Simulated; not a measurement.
# Na_i (void) in ZnSe (F-43m), charge +1, part 2 of 2

How does the lattice of ZnSe (F-43m) respond to Na_i (void) at charge +1, and which states lie at the filling edge? The model is a cell of 54 host atoms with 1 Na put in.

Plane-wave PAW DFT, r2SCAN; relaxation and single points of a defect supercell at fixed charge in a uniform background.

So far: The structure; Relaxing the atoms, r2SCAN.

**3. Single point on the relaxed structure**

Level of this step: plane-wave PAW DFT, r2SCAN; single point of a charged defect supercell on the structure relaxed with r2SCAN; PAW set soft_1.

The relaxed structure is kept and the sampling changed to a 2×2×2 shifted mesh. This run also reports how far each state near the gap is spread.

The sampling is now a 2×2×2 shifted mesh.

Input file qp1.point/input.yaml:

```yaml
crystal:
  checkpoint: "../qp1.relax.run"
  host: checkpoint
total_charge: 1
basis:
  ecutwfc: 500
  xc_grid: 2
hamiltonian:
  xc: r2scan
  pseudopotentials: { kind: paw, paw: { folder: soft_1 } }
kpoints:
  mp_grid: { grid: [2, 2, 2], shift: [0.5, 0.5, 0.5] }
scf:
  occupations: { method: fermi_dirac, width: 0.01 }
  max_iter: 80
output:
  forces: true
  eigenvalues: true
  charged_corrections:
    epsilon: 7.48
    static_epsilon: 10.54
    defect_position: [0.166667, 0.833333, 0.833333]
  eigenstates: { localisation: true }
  populations: true
  band_densities: [{ bands: [v1, v1] }, { bands: [c1, c1] }]
  write_density: true
  write_potential: true
  volumetric_format: npy
checkpoint:
  read: "../qp1.relax.run"
  write: "../qp1.point.run"
  compress: false
  write_wavefunctions: false
  write_every: 100000
```

The run is started by

```
$ dft run input.yaml --threads 4 --pin off --max-ram 15073MiB --backend cpu --events-out ev --progress --plain --runs-dir out
```

Numbers of over 12 decimals in the logs are rounded to 6 here.

Output:

```text
[...]
crystal.checkpoint: the structure is that of <dir>, a `relax` run, at its step 5: its result, under r2scan at a charge of 1 e; 55 atoms read, 0 with a starting moment; crystal.structure_sha256 for this input is
[...]
Crystal: 55 atoms, lattice volume = 1227.092 Å³
Basis set: ecut = 500 eV, 30923 PW (Γ), exchange–correlation on 180×180×180 points (8 copies of the dense FFT grid, shifted against one another)
Bands: 459, of which v1, the nominal top of the filled ones, is band 382 counted from 1 (381 counted from 0)
Symmetry: 1 space group operations
[...]
k-points: 4 of 8 (time reversal used)
[...]
Stability of the state it starts from, as read at its close in the unpolarized treatment: not read negative (Ritz values of 1 − χ₀K, real part plus size of imaginary part, from 1.0 to 1.1, by its mixing steps under no symmetry)
[...]
SCF iter   8: F=-239244.842867 eV  HF=-239244.842867 eV  |F-HF|=3.06e-8  |Δ(HF+E_count)|=   2.12e-7  Δρ=2.08e-6  dr2=5.31e-8  dr2_τ=2.38e-9  ethr=1.31e-11  ⟨swp⟩=10.0  Hψ=14925  notcnv=0
SCF 1 converged in 8 iterations: F = -239244.842867 eV  dr2 = 5.31e-8
[...]
SCF converged after 8 iterations
Free energy (F): -239244.842867 eV
[...]
Internal energy: -239244.842867 eV  (E = F + TS)
E sigma→0 (E₀):  -239244.842867 eV
Fermi energy:    7.525644 eV
[...]
--- Forces (eV/Å), atoms counted from 1 ---
  atom   1  Zn    -0.04138506    -0.02651562    -0.02784241
  atom   2  Se     0.02436963     0.02504988     0.02792033
  [... 2 atoms left out ...]
  atom   5  Zn    -0.02906159    -0.02263172    -0.02951833
  atom   6  Se     0.06476783    -0.01971418     0.06533579
  [... 6 atoms left out ...]
  atom  13  Zn    -0.02551517    -0.02878547    -0.02611833
  atom  14  Se     0.06717897     0.06436642    -0.01834826
  [... 3 atoms left out ...]
  atom  18  Se     0.04585266     0.04387178     0.04787803
  [... 4 atoms left out ...]
  atom  23  Zn    -0.02417852    -0.02815986    -0.04518278
  [... 7 atoms left out ...]
  atom  31  Zn    -0.02331710    -0.04232700    -0.02778263
  [... 3 atoms left out ...]
  atom  35  Zn    -0.01996346    -0.03201546    -0.03235516
  atom  36  Se    -0.01848972     0.06175381     0.06408732
  [... 18 atoms left out ...]
  atom  55  Na    -0.02521877    -0.01787031    -0.01757647
  max |Σ_I F_I| component: 9.44e-4 eV/Å
--- Charged-cell corrections in eV (Makov–Payne, q = +1.000 e, ε = 7.480 of the electrons, 10.540 with the ions) ---
[...]
E_corr1          = +0.259677  (monopole, q²α_M/2εL)
  F Makov-Payne    = n/a  (the rows are of the electrons' constant alone; dft place-levels tells what screens the charge)
[...]
--- Band table (eV) ---
[...]
[... further k-points left out ...]
--- Löwdin populations: 55 sites ---
  site symbol       q [e]
     0     Zn     10.7213
     1     Se     17.0962
  [... 2 atoms left out ...]
     4     Zn     10.7211
     5     Se     17.1046
  [... 6 atoms left out ...]
    12     Zn     10.7209
    13     Se     17.1047
  [... 3 atoms left out ...]
    17     Se     17.1050
  [... 4 atoms left out ...]
    22     Zn     10.7212
  [... 7 atoms left out ...]
    30     Zn     10.7212
  [... 3 atoms left out ...]
    34     Zn     10.7210
    35     Se     17.1045
  [... 18 atoms left out ...]
    54     Na      8.3912
  spilling = 0.006487 (of n_electrons = 764.000000)
--- Band densities, each state counted as filled ---
  window                                       electrons  max residual (eV)  cut levels
  bands: [v1, v1]                               2.000000             3.0e-9           1
  bands: [c1, c1]                               2.000000             2.3e-4           0
```

Elapsed: 6.1 min, on 4 threads of Arm Neoverse V1, shared host; peak memory 11 GiB.

In the SCF lines HF is the Harris–Foulkes energy and dr2 the Hartree energy of the density residual, in eV; the loop may stop once dr2 is under the threshold and the program's other checks hold. Hψ counts applications of the Hamiltonian.

Under r2SCAN at a 2×2×2 shifted mesh the largest force component on this structure is 0.07 eV/Å.

From eigenstates.tsv, first k-point; energies on the run's zero. The participation number counts the atoms that a state is spread over, of 55; bands count from 0.

```
spin  band  energy (eV)  occupation  participation  largest share on  share
both   376        5.674        2.00           42.9              Se46   0.05
both   377        5.682        2.00           37.2               Se4   0.04
both   378        5.874        2.00           42.4              Se48   0.03
both   379        5.875        2.00           42.4              Se10   0.03
both   380        6.290        2.00           40.6              Se44   0.04
both   381        6.291        2.00           40.6              Se28   0.04
both   382        8.754        0.00           53.4               Zn1   0.03
both   383        9.450        0.00           51.2               Zn1   0.03
both   384        9.621        0.00           50.5              Zn45   0.03
both   385        9.858        0.00           43.3              Zn17   0.05
both   386        9.860        0.00           35.0               Zn1   0.07
```

Under r2SCAN at the first k-point of a 2×2×2 shifted mesh, the highest filled state is spread over 41 of 55 atoms, and the lowest empty one, 2.46 eV above it, is spread over 53 of 55 atoms.

Löwdin populations of the atoms near the centre, and their excess over far atoms of the same element, which can also hold differences between inequivalent host sites (the log counts sites from 0):

```
atom  distance from the centre (Å)  electrons  excess
Na55                          0.00      8.391       -
Se36                          2.55     17.104   0.008
 Se6                          2.55     17.105   0.008
Se14                          2.55     17.105   0.008
Se18                          2.56     17.105   0.009
Zn35                          2.94     10.721   0.021
 Zn5                          2.94     10.721   0.021
Zn13                          2.94     10.721   0.021
```

Smooth density of the highest filled band in the ac plane at fractional y = 0.833, through the centre, with atoms of Na within 0.45 Å of it.

Ten even steps from '0' (0.00 × 1e-2 Å⁻³) to '9' (1.27 × 1e-2 Å⁻³), each cell a mean:
```
0011100000001233210000002332100000
0000000000000000000000000011000000
0000000000000000000000000000000000
0000000000000000000000000000000000
2100000000111000000001221000000012
4320000000123210000002465200000013
5652100000124542000001379731000002
2454210000012554200000137863100000
0122210000000122200000002333100000
0000000000000000000000000011000000
0000000000000000000000000000000000
0000000000110000000000000000000001
3200000001232100000001321000000013
7631000001367510000002575200000014
7984100000259962000001479731000013
2576310000024774200000136863100000
0123210000001233200000002332100000
0000000000000000000000000000000000
0000000000000000000000000000000000
0000000000000000000000000000000000
2100000001232100000001221000000012
5520000001367410000002465200000013
4652100000259962000001379741000001
1343200000024775200000137863100000
```
Columns run along a (12.0 Å), rows up along c (12.0 Å). Atoms in or near the plane, at fractional coordinates: Na at (0.17, 0.83).

Smooth density of the lowest empty band in the ac plane at fractional y = 0.833, through the centre, with atoms of Na within 0.45 Å of it.

Ten even steps from '0' (0.17 × 1e-3 Å⁻³) to '9' (5.77 × 1e-3 Å⁻³), each cell a mean:
```
1011101355310011001222100110013454
4210001355532000000122210000012455
4320000133432100000011110000001234
1110042011111100000000000000000011
1100012000011000000000110000000001
5641000000146521000001233210000012
5995101221037973111100145421001111
1465201343102574212221013431012211
1122101355420122112332100111012332
2100001245532000011233210000001233
2110000112332100000112110000000112
0000000000011000000000000000000000
1100000000011000000000110000000001
4431000000134410000001233200000001
3552100000025641000000135420000001
1243100111002442101110012431001110
1011100122210111111222100111012222
2100000122221000001222210000001233
2110000011221100000112110000001122
1110000000011100000001100000000111
2210000000111100000001110000000012
6642000000134321000001233200000012
4995101110026642111110146530011101
0365201232102553111211013531012321
```
Columns run along a (12.0 Å), rows up along c (12.0 Å). Atoms in or near the plane, at fractional coordinates: Na at (0.17, 0.83).

Electrostatic potential energy in the ac plane at fractional y = 0.833, through the centre, with atoms of Na within 0.45 Å of it. With pseudopotentials it is smooth inside the atoms' cores, unlike the true potential.

Values in eV, 13 rows by 16 columns, each cell a mean:
```
 9  6  7  9 10 10  9  9 10 10 10 10  8 10 10 10
 9  1 -6  1  9 10 11 11 11 11 10 11 11 11 11 10
 5  5 -5 -7  6  6  7 11 11 11  7  5 10 11 11  9
-3 -1  7  6  7  3 -6  5 11 11  6 -6  1 10 11  8
 8  5  9 10 10 10  6  6 10 11 10  7  5 10 11 10
11 11 11 11 11 11 11 11 11 11 11 11 11 11 11 11
 8 10 11 11 10  8 10 11 12 11  9  9 11 12 11  9
-4  0 10 11 10  0 -3  7 11 11  4 -5  4 11 11  8
 5 -1  7 11 11  7 -1  4 10 11  9  1  2  9 11 10
11 10 10 11 10 11 10 10 11 11 10 11 10 11 11 10
10 11 12 11 11 10 11 11 11 11 10 10 11 12 11 10
-1  4 11 11 10  2  1  9 11 11  5 -1  7 11 11  8
 2 -1  8 11 10  5 -5  4 10 11  7 -4  0 10 11 10
```
Columns run along a (12.0 Å; values clipped at the 3rd and 97th percentile), rows up along c (12.0 Å). Atoms in or near the plane, at fractional coordinates: Na at (0.17, 0.83).

From the caveats of place-levels on the r2SCAN run of this state at a 2×2×2 shifted mesh, each cut to its opening words:

- charge +1: it parts from the run at its places by a charge that spreads by about 3.3 Å along one vector (1.7 Å or more is wide), by its potential at epsilon 7.48, taken [...]

**4. What came out**

| Property | Result |
| --- | --- |
| charge | +1 |
| total moment | none, the run has no spin polarisation |
| energy gained in the first finished relaxation of this state as set up | 1.17 eV, from the start as set up |
| largest displacement from the places given at the start | 0.12 Å |
| neighbours of Na55 | Se 2.55, Se 2.55, Se 2.55, Se 2.56, Zn 2.94, Zn 2.94, Zn 2.94, Zn 2.95, Zn 2.95, Zn 2.95 Å |
| highest filled state at the first k-point | spread over 41 of 55 atoms |
| lowest empty state at the first k-point | 2.46 eV above it, spread over 53 of 55 atoms |

At charge +1 the cell relaxes by 1.17 eV from its start (a figure that depends in part on that start) in its first finished relaxation; after the last one (r2SCAN) atoms stand up to 0.12 Å from the places given at the start; at the first k-point the highest filled state is spread over 41 of 55 atoms and the lowest empty one lies 2.46 eV above it. place-levels (r2SCAN) holds charge +1 at 0 μB, and puts (+1/0) at 1.86 eV (with band filling) above the valence top, with a gap of 1.86 eV. The energy fell by 1.171 eV from the randomly displaced start; against the sites as typed, Zn23 ends farthest off, by 0.12 Å, once the mean shift is taken out. Against a neutral run at the same places, place-levels reads the difference in charge as wide (3.27 Å where it is widest against the cell, wide from 1.70 Å); the carrier so read can be that of either run. Limits: r2SCAN makes the gap too small and tends to spread out bound carriers.

[Logs are printed without paths, hosts, clocks, repeated set-up lines and the standing remarks that a program may print on its own settings, such as how far it seeks lower states.]

[Hosts, paths, dates, database ids (printed as entryN), source tags and the programs' standing remarks are cut or masked in the printed files.]

[A defect's name tells the site on which it was built; relaxed atoms can leave that site.]

[For some hosts the program warned that the k-mesh of the response run may be too coarse for force constants and the static dielectric constant; such warnings are not shown here.]
